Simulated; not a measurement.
# Ta_Al in Al2HgS4 (I-4), charge −1, part 2 of 2

Aim: the structure, spin and electronic states of Ta_Al in Al2HgS4 (I-4) with charge −1. The model is a cell of 56 host atoms with 1 Al taken out and 1 Ta put in.

Plane-wave PAW DFT, PBEsol; relaxation and single points of a defect supercell at fixed charge in a uniform background.

So far: The starting structure; Relaxing the atoms, PBEsol.

## (3) Levels and charges at this geometry

Level of this step: plane-wave PAW DFT, PBEsol; single point of a charged defect supercell on the structure relaxed with PBEsol.

This run also reports how far each state near the gap is spread, and the spin density at the nuclei.

qm1_M1.point/input.yaml

```yaml
crystal:
  checkpoint: "../qm1_M1.relax.run"
  host: checkpoint
total_charge: -1
basis:
  ecutwfc: 420
  xc_grid: 2
hamiltonian:
  xc: pbesol
kpoints:
  mp_grid: { grid: [1, 1, 1], shift: [0.25, 0.25, 0.25] }
magnetization:
  spin_polarized: true
  initial_magnetization: 1
  spin_locking: { lock_magnetization: hard }
scf:
  occupations: { method: fixed }
  max_iter: 100
output:
  forces: true
  eigenvalues: true
  charged_corrections:
    epsilon: [6.12, 6.12, 5.71]
    static_epsilon: [10.48, 10.48, 9.47]
    defect_position: [0.625, 0.375, 0.75]
  eigenstates: { localisation: true }
  populations: true
  efg: {}
checkpoint:
  read: "../qm1_M1.relax.run"
  write: "../qm1_M1.point.run"
  compress: false
  write_wavefunctions: false
  write_every: 100000
```

Launch:

```
$ dft run input.yaml --threads 4 --pin off --max-ram 6594MiB --backend cpu --events-out ev --progress --plain --runs-dir out
```

Numbers of over 12 decimals in the logs are rounded to 6 here.

Output:

```text
[...]
crystal.checkpoint: the structure is that of <dir>, a `relax` run, at its step 6: its result, under pbesol at a charge of -1 e; 56 atoms read, 0 with a starting moment; crystal.structure_sha256 for this input is
Ta, Hg: output.efg is read without spin–orbit coupling, which moves field gradients at and beside such atoms by some per cent and up to a factor of two; PAW files take it under magnetization.noncollinear and magnetization.spin_orbit
[...]
Crystal: 56 atoms, lattice volume = 1238.615 Å³
Basis set: ecut = 420 eV, 24211 PW (Γ), exchange–correlation on 180×180×180 points (8 copies of the dense FFT grid, shifted against one another)
Bands: 262, of which v1, the nominal top of the filled ones, is band 206 counted from 1 (205 counted from 0)
Symmetry: 1 space group operations
[...]
k-points: 1
[...]
Stability of the state it starts from, as read at its close in the collinear treatment: not read negative (Ritz values of 1 − χ₀K, real part plus size of imaginary part, from 1.1 to 1.7, by its mixing steps under no symmetry); [...]
Starting moments: Σ|m| = 1 μB on 56 of 56 sites; this step starts from the density that it was given
[...]
SCF iter   1: F=—  HF=-155371.618850 eV  |F-HF|=—  |Δ(HF+E_count)|=         —  Δρ=7.00e-7 (↑7.00e-7 ↓6.60e-7)  dr2=4.25e-8  dr2_m=2.00e-10  M=1.000 μB ∫|m|=1.121 μB  β_m=0.30  ethr=3.27e-11  ⟨swp⟩=4.0  Hψ=1292  notcnv=0
[...]
SCF iter   2: F=-155371.618850 eV  HF=-155371.618850 eV  |F-HF|=1.11e-9  |Δ(HF+E_count)|=  9.60e-10  Δρ=4.98e-7 (↑4.98e-7 ↓4.83e-7)  dr2=2.16e-8  dr2_m=1.05e-10  M=1.000 μB ∫|m|=1.121 μB  ethr=1.03e-11  ⟨swp⟩=2.0  Hψ=935  notcnv=0
SCF 1 converged in 2 iterations: F = -155371.618850 eV  dr2 = 2.16e-8
[...]
SCF converged after 2 iterations
[...]
Magnetization: 1.0000 μB (206.0000 up, 205.0000 down)
Absolute magnetization: 1.1216 μB (∫|ρ↑−ρ↓|, with the PAW one-centre terms)
[...]
Per-site moments (μB) at R_I (Å): [(-9.25233042675585e-5, 0.931059), (0.00077815, 0.928932), (0.000993627, 1.043405), [... 53 left out ...]
Free energy (F): -155371.618850 eV
[...]
Internal energy: -155371.618850 eV  (E = F + TS)
E sigma→0 (E₀):  -155371.618850 eV
Fermi energy:    7.772927 (↑ 7.772927, ↓ 7.666801) eV
[...]
--- Forces (eV/Å), atoms counted from 1 ---
  atom   1  Al    -0.00300141     0.00041835    -0.00272043
  atom   2  Al     0.00161337    -0.00507238    -0.00438714
  [... 6 atoms left out ...]
  atom   9  Al     0.00499255    -0.00540445    -0.00098537
  [... 4 atoms left out ...]
  atom  14  S      0.00831428     0.00428284    -0.00554563
  [... 15 atoms left out ...]
  atom  30  Al     0.00084689     0.00627678    -0.00177757
  [... 5 atoms left out ...]
  atom  36  Ta    -0.00223297     0.00492216    -0.00307318
  atom  37  Al    -0.00932937     0.00762086     0.00155779
  [... 1 atom left out ...]
  atom  39  S     -0.00372882    -0.00587600    -0.00186417
  [... 1 atom left out ...]
  atom  41  S      0.00654613    -0.01033802     0.00464480
  [... 2 atoms left out ...]
  atom  44  Al     0.00946558     0.00976833    -0.00437831
  [... 7 atoms left out ...]
  atom  52  Hg     0.00330937     0.00411237     0.00749888
  [... 1 atom left out ...]
  atom  54  S     -0.00279484    -0.00336639     0.00071109
  [... 2 atoms left out ...]
  max |Σ_I F_I| component: 2.48e-5 eV/Å
--- PAW observables at the nuclei: V_zz in 10²¹ V/m², potentials from the cell's mean, atoms counted from 1 ---
  [... 16 lines on atoms farther from the defect left out ...]
  atom   9  Al V_zz =    -0.581234   η = 0.4871   by run symmetry: allowed
            electrostatic potential = -1227.413516 V   contact ρ = 10041.758338 e/Å³   contact ρ_s (e/Å³): all electrons +0.192823, valence +0.194667
  [... 8 lines on atoms farther from the defect left out ...]
  atom  14  S  V_zz =    +6.392820   η = 0.9956   by run symmetry: allowed
[...]
atom  30  Al V_zz =    -0.601337   η = 0.5142   by run symmetry: allowed
[...]
atom  36  Ta V_zz =   +19.525260   η = 0.0069   by run symmetry: allowed
[...]
atom  37  Al V_zz =    -0.593511   η = 0.4429   by run symmetry: allowed
[...]
atom  39  S  V_zz =    +6.410830   η = 0.9979   by run symmetry: allowed
[...]
atom  41  S  V_zz =    +6.418171   η = 0.9925   by run symmetry: allowed
[...]
atom  44  Al V_zz =    -0.609889   η = 0.5437   by run symmetry: allowed
[...]
atom  52  Hg V_zz =    +9.280597   η = 0.3269   by run symmetry: allowed
[...]
atom  54  S  V_zz =    +6.445456   η = 0.9988   by run symmetry: allowed
[...]
F Makov-Payne    = n/a  (the rows are of the electrons' constant alone; dft place-levels tells what screens the charge)
[...]
--- Band table (eV) ---
[...]
--- Löwdin populations: 56 sites ---
  site symbol       q [e]    m [muB]
     0     Al      2.4844    -0.0004
     1     Al      2.4630     0.0046
  [... 6 atoms left out ...]
     8     Al      2.4840     0.0166
  [... 4 atoms left out ...]
    13      S      6.3554    -0.0008
  [... 15 atoms left out ...]
    29     Al      2.4856     0.0168
  [... 5 atoms left out ...]
    35     Ta     12.5321     0.5849
    36     Al      2.4845     0.0170
  [... 1 atom left out ...]
    38      S      6.3525     0.0000
  [... 1 atom left out ...]
    40      S      6.3565    -0.0003
  [... 2 atoms left out ...]
    43     Al      2.4852     0.0175
  [... 7 atoms left out ...]
    51     Hg     18.9790     0.0320
  [... 1 atom left out ...]
    53      S      6.3567    -0.0001
  [... 2 atoms left out ...]
  spilling = 0.009743 (of n_electrons = 411.000000)
```

Run time: 39 s. Hardware: 4 threads of Arm Neoverse V1, shared host; peak memory 3.5 GiB; 2.5 min of CPU time.

From eigenstates.tsv, first k-point; energies on the run's zero. The participation number counts the atoms that a state is spread over, of 56; bands count from 0.

```tsv
spin	band	energy (eV)	occupation	participation	largest share on	share
down	199	4.981	1.00	35.0	S42	0.07
down	200	4.987	1.00	32.3	S55	0.08
down	201	5.026	1.00	35.0	S35	0.05
down	202	5.033	1.00	24.1	S4	0.10
down	203	5.038	1.00	27.0	S19	0.09
down	204	7.667	1.00	8.1	Ta36	0.32
down	205	8.049	0.00	17.4	Ta36	0.18
down	206	8.176	0.00	25.0	Hg17	0.08
down	207	8.232	0.00	27.1	Hg38	0.08
down	208	8.316	0.00	29.0	Hg24	0.08
down	209	8.336	0.00	30.5	Hg3	0.08
up	200	4.980	1.00	32.1	S55	0.07
up	201	5.012	1.00	35.6	S35	0.05
up	202	5.021	1.00	25.5	S4	0.09
up	203	5.028	1.00	32.5	S48	0.07
up	204	7.545	1.00	6.9	Ta36	0.36
up	205	7.773	1.00	6.7	Ta36	0.37
up	206	8.135	0.00	23.9	Ta36	0.10
up	207	8.204	0.00	27.4	Hg38	0.08
up	208	8.304	0.00	23.8	Hg24	0.11
up	209	8.310	0.00	23.6	Hg3	0.12
up	210	8.335	0.00	27.7	Hg31	0.08
```

Under PBEsol at one point at (¼, ¼, ¼), the highest filled state is spin up, spread over 7 of 56 atoms, and the lowest empty one, 0.28 eV above it, is spin down, spread over 17 of 56 atoms.

Löwdin populations of the atoms near the centre, and their excess over far atoms of the same element, which can also hold differences between inequivalent host sites (the log counts sites from 0):

```tsv
atom	distance from the centre (Å)	electrons	excess
Ta36	0.02	12.532	-
S39	2.30	6.353	-0.093
S14	2.31	6.355	-0.090
S54	2.34	6.357	-0.089
S41	2.34	6.356	-0.089
Al37	3.80	2.484	0.007
Al9	3.80	2.484	0.006
Al44	3.81	2.485	0.008
```

The largest moments in the atoms' spheres: Ta36 0.29, Hg38 0.02, Hg52 0.02, Hg45 0.01, Hg17 0.01, S7 0.01 μB.

Contact couplings A = (2/3) μ0 ge μB gN μN ρs / (2S h), for each element's most abundant magnetic isotope:

```tsv
atom	isotope	distance from the centre (Å)	contact spin density (e/Å³)	A (MHz)
Hg38	199Hg	3.82	14.0	1682.2
Hg52	199Hg	3.82	14.0	1682.1
Hg45	199Hg	3.83	13.6	1627.3
Hg17	199Hg	3.82	12.8	1535.8
Hg10	199Hg	6.65	0.527	63.3
Hg3	199Hg	6.65	0.513	61.6
Hg24	199Hg	6.66	0.494	59.3
Ta36	181Ta	0.02	-0.730	-58.6
Hg31	199Hg	6.65	0.485	58.2
Al44	27Al	3.81	0.207	35.7
```

## (4) A twin run

The first relaxation is repeated from undisplaced atoms, with a change in its input.

qm1_M1.try1/input.yaml

```yaml
crystal:
  lattice:
    - [-2.75415189, 2.75415189, 5.10282578]
    - [2.75415189, -2.75415189, 5.10282578]
    - [2.75415189, 2.75415189, -5.10282578]
  atoms:
    - { symbol: Al, position: [0.25, 0.75, 0.5] }
    - { symbol: Al, position: [0.5, 0.5, 0.0] }
    - { symbol: Hg, position: [0.0, 0.0, 0.0] }
    - { symbol: S, position: [0.13477845, 0.59156486, 0.00103587] }
    - { symbol: S, position: [0.59052899, 0.13374258, 0.99896413] }
    - { symbol: S, position: [0.40843514, 0.40947101, 0.54321359] }
    - { symbol: S, position: [0.86625742, 0.86522155, 0.45678641] }
  supercell: [2, 2, 2]
  defects: [{ substitution: { at: 35, symbol: Ta } }]
total_charge: -1
basis:
  ecutwfc: 420
  xc_grid: 2
hamiltonian:
  xc: pbesol
kpoints:
  mp_grid: { grid: [1, 1, 1], shift: [0.25, 0.25, 0.25] }
magnetization:
  spin_polarized: true
  initial_magnetization: 1
  spin_locking: { lock_magnetization: hard }
scf:
  occupations: { method: fermi_dirac, width: 0.01 }
  max_iter: 100
output:
  forces: true
  charged_corrections:
    epsilon: [6.12, 6.12, 5.71]
    static_epsilon: [10.48, 10.48, 9.47]
    defect_position: [0.625, 0.375, 0.75]
relax:
  f_tol: 0.02
  max_steps: 40
  escape_saddle: false
```

Output:

```text
[...]
Crystal: 56 atoms, lattice volume = 1238.615 Å³
Basis set: ecut = 420 eV, 24211 PW (Γ), exchange–correlation on 180×180×180 points (8 copies of the dense FFT grid, shifted against one another)
Bands: 262, of which v1, the nominal top of the filled ones, is band 206 counted from 1 (205 counted from 0)
Symmetry: 4 space group operations
[...]
k-points: 1
[...]
Starting moments: Σ|m| = 1 μB on 56 of 56 sites
[...]
SCF iter   1: F=—  HF=-155342.983750 eV  |F-HF|=—  |Δ(HF+E_count)|=         —  Δρ=3.09e-2 (↑3.09e-2 ↓2.99e-2)  dr2=1.02e2  dr2_m=9.42e-2  M=1.000 μB ∫|m|=1.042 μB  β_m=0.30  ethr=3.10e-3  ⟨swp⟩=6.0  Hψ=2138  notcnv=0  defer=32
[...]
SCF iter   9: F=-155371.367375 eV  HF=-155371.367380 eV  |F-HF|=5.50e-6  |Δ(HF+E_count)|=   1.21e-5  Δρ=9.81e-6 (↑9.81e-6 ↓9.28e-6)  dr2=8.18e-6  dr2_m=1.68e-8  M=1.000 μB ∫|m|=1.111 μB  ethr=2.43e-9  ⟨swp⟩=2.0  Hψ=1860  notcnv=0
SCF 1 converged in 9 iterations: F = -155371.367375 eV  dr2 = 8.18e-6
[...]
relax step   1: F+E_penalty+E_count = -155371.36737460 eV  Δ(F+E_penalty+E_count) = +0.000e0 eV  max|allowed force component| = 6.975e-1 eV/Å  Δτ_max = 0.0000 Å  (9 SCF iters, dr2 threshold 1.00e-5 eV, accepted)
[...]
relax step   2: F+E_penalty+E_count = -155371.60057541 eV  Δ(F+E_penalty+E_count) = -2.332e-1 eV  max|allowed force component| = 1.017e-1 eV/Å  Δτ_max = 0.0859 Å  (6 SCF iters, dr2 threshold 3.04e-5 eV, accepted)
[...]
relax step   4: F+E_penalty+E_count = -155371.61850433 eV  Δ(F+E_penalty+E_count) = -3.198e-3 eV  max|allowed force component| = 1.424e-2 eV/Å  Δτ_max = 0.0161 Å  (8 SCF iters, accepted)
NSCF: frozen V_eff on 1 k-points
[...]
SCF converged after 8 iterations
[...]
Magnetization: 1.0000 μB (206.0000 up, 205.0000 down)
Absolute magnetization: 1.1219 μB (∫|ρ↑−ρ↓|, with the PAW one-centre terms)
[...]
Per-site moments (μB) at R_I (Å): [(-9.940140209655736e-5, 0.931827), (0.000789055, 0.928678), (0.000990114, 1.043382), [... 53 left out ...]
Free energy (F): -155371.618504 eV
[...]
Internal energy: -155371.618504 eV  (E = F + TS)
E sigma→0 (E₀):  -155371.618504 eV
Fermi energy:    7.916706 (↑ 7.957362, ↓ 7.863996) eV
[...]
--- Forces (eV/Å), atoms counted from 1 ---
  atom   1  Al     0.00000000    -0.00000000     0.00337263
  atom   2  Al    -0.00649386    -0.00657082    -0.00789028
  [... 6 atoms left out ...]
  atom   9  Al    -0.00335433    -0.00598855    -0.00364690
  [... 4 atoms left out ...]
  atom  14  S      0.00187424     0.00979546     0.00175329
  [... 15 atoms left out ...]
  atom  30  Al     0.00335433     0.00598855    -0.00364690
  [... 5 atoms left out ...]
  atom  36  Ta    -0.00000000     0.00000000     0.00000000
  [... 1 atom left out ...]
  atom  38  Hg    -0.00078778     0.01424355    -0.00842602
  atom  39  S      0.00979546    -0.00187424    -0.00175329
  [... 1 atom left out ...]
  atom  41  S     -0.00187424    -0.00979546     0.00175329
  [... 2 atoms left out ...]
  atom  44  Al     0.00598855    -0.00335433     0.00364690
  atom  45  Hg     0.00078778    -0.01424355    -0.00842602
  [... 8 atoms left out ...]
  atom  54  S     -0.00979546     0.00187424    -0.00175329
  [... 2 atoms left out ...]
  max |Σ_I F_I| component: 6.94e-18 eV/Å
[...]
--- Band table (eV) ---
[...]
--- Relaxed structure (4 steps of the walk, 4 accepted, 0 SCFs on fresh bases) ---
  F+E_penalty+E_count = -155371.61850433 eV   max|allowed force component| = 1.424e-2 eV/Å
  atoms:
    - { symbol: Al, position: [0.126415, 0.376415, 0.250000] }
    - { symbol: Al, position: [0.249508, 0.248993, -0.002256] }
    [... 6 atoms left out ...]
    - { symbol: Al, position: [0.244518, 0.249931, 0.497125] }
    [... 4 atoms left out ...]
    - { symbol: S, position: [0.427211, 0.432612, 0.725690] }
    [... 15 atoms left out ...]
    - { symbol: Al, position: [0.752806, 0.247393, 0.002875] }
    [... 5 atoms left out ...]
    - { symbol: Ta, position: [0.625, 0.375000, 0.75] }
    [... 1 atom left out ...]
    - { symbol: Hg, position: [0.501941, -0.005031, 0.502798] }
    - { symbol: S, position: [0.567388, 0.293077, 0.494599] }
    [... 1 atom left out ...]
    - { symbol: S, position: [0.706923, 0.201522, 0.774310] }
    [... 2 atoms left out ...]
    - { symbol: Al, position: [0.752607, 0.755482, 0.005413] }
    - { symbol: Hg, position: [0.492171, 0.499142, -0.002798] }
    [... 8 atoms left out ...]
    - { symbol: S, position: [0.798478, 0.572789, 1.005401] }
    [... 2 atoms left out ...]
```

Wall time 3 min (4 threads); peak memory 3.5 GiB.

The change under test: symmetric start. Keys that steer the run, such as step limits, occupations and the start, can differ too, as the input shows.

Relaxation path:

```tsv
step	energy less that of the first step (eV)	largest force component (eV/Å)
1	0.0000	0.6975
2	-0.2332	0.1017
3	-0.2479	0.0351
4	-0.2511	0.0142
```

Forces are held to the 4 operations that the run works with; a distortion that breaks them can't arise in this run.

The atoms that moved most (Å):

```tsv
atom	dx	dy	dz	length
S26	0.060	-0.059	-0.067	0.108
S7	-0.059	-0.060	0.067	0.108
S20	0.059	0.060	0.067	0.108
S53	-0.060	0.059	-0.067	0.108
Hg45	0.023	-0.054	-0.060	0.084
Hg52	-0.054	-0.023	0.060	0.084
Hg38	-0.023	0.054	-0.060	0.084
Hg17	0.054	0.023	0.060	0.084
```

With the change (symmetric start) the relaxation ends 0.000 eV above the first, level with it.

From the caveats of place-levels on the PBEsol run of this state at one point at (¼, ¼, ¼), each cut to its opening words:

- charge −1 (1 μB): how wide its charge is, is not read beside other atoms or cores, and a band state would take no correction
- charge −1 (1 μB): a band-filling correction moves a carrier to the host's band edge, which changes its energy by -0.720 eV
- charge −1 (1 μB): its alignment with the host at atomic sites is doubtful: the mean over the far sites moves by -0.0620 eV from their farther parts to their nearer, more than [...]
- charge −1 (1 μB): its displacements don't fall off away from the defect: farther atoms stand 0.074 Å off the host's places

The relaxation ends 4.5 meV an atom lower, with a largest force component of 0.014 eV/Å.

## (5) Results

```json
{"charge": "−1", "total moment": "1.00 μB, locked in the input", "energy gained in the first finished relaxation of this state as set up": "1.53 eV, from the randomly displaced start", "largest displacement from the ideal sites": "0.13 Å", "neighbours of Ta36": "S 2.32, S 2.32, S 2.32, S 2.32, Al 3.79, Al 3.80, Al 3.81, Hg 3.81, Al 3.81, Hg 3.82, Hg 3.82, Hg 3.84 Å", "move of Ta36 off its site": "0.02 Å", "highest filled state at the first k-point": "spin up, spread over 7 of 56 atoms", "lowest empty state at the first k-point": "0.28 eV above it, spin down, spread over 17 of 56 atoms"}
```

At charge −1 the cell relaxes by 1.53 eV from its start (a figure that depends in part on that start) in its first finished relaxation; after the last one (PBEsol) atoms stand up to 0.13 Å from the ideal sites; at the first k-point the highest filled state is spread over 7 of 56 atoms and the lowest empty one lies 0.28 eV above it. place-levels (PBEsol) holds charge −1 at 1 μB, and puts (0/−1) at 2.14 eV (with band filling) (no change of the lowest state) above the valence top, with a gap of 2.14 eV. The energy fell by 1.533 eV from the randomly displaced start; against the sites as typed, S7 ends farthest off, by 0.13 Å, once the mean shift is taken out. Under PBEsol at one point at (¼, ¼, ¼), the place-levels run that reads this state adds a band-filling term of -0.72 eV, which it does where it finds carriers beyond a band edge of the host. With the change (symmetric start) the relaxation ends 0.000 eV above the first, level with it. Limits: one k-point off the zone centre stands for the whole zone; PBEsol makes the gap too small and tends to spread out bound carriers; spin–orbit coupling, which can matter with heavy atoms, is left out.

[Logs are printed without paths, hosts, clocks, repeated set-up lines and the standing remarks that a program may print on its own settings, such as how far it seeks lower states.]

[Hosts, paths, dates, database ids (printed as entryN), source tags and the programs' standing remarks are cut or masked in the printed files.]

[A defect's name tells the site on which it was built; relaxed atoms can leave that site.]

[For some hosts the program warned that the k-mesh of the response run may be too coarse for force constants and the static dielectric constant; such warnings are not shown here.]
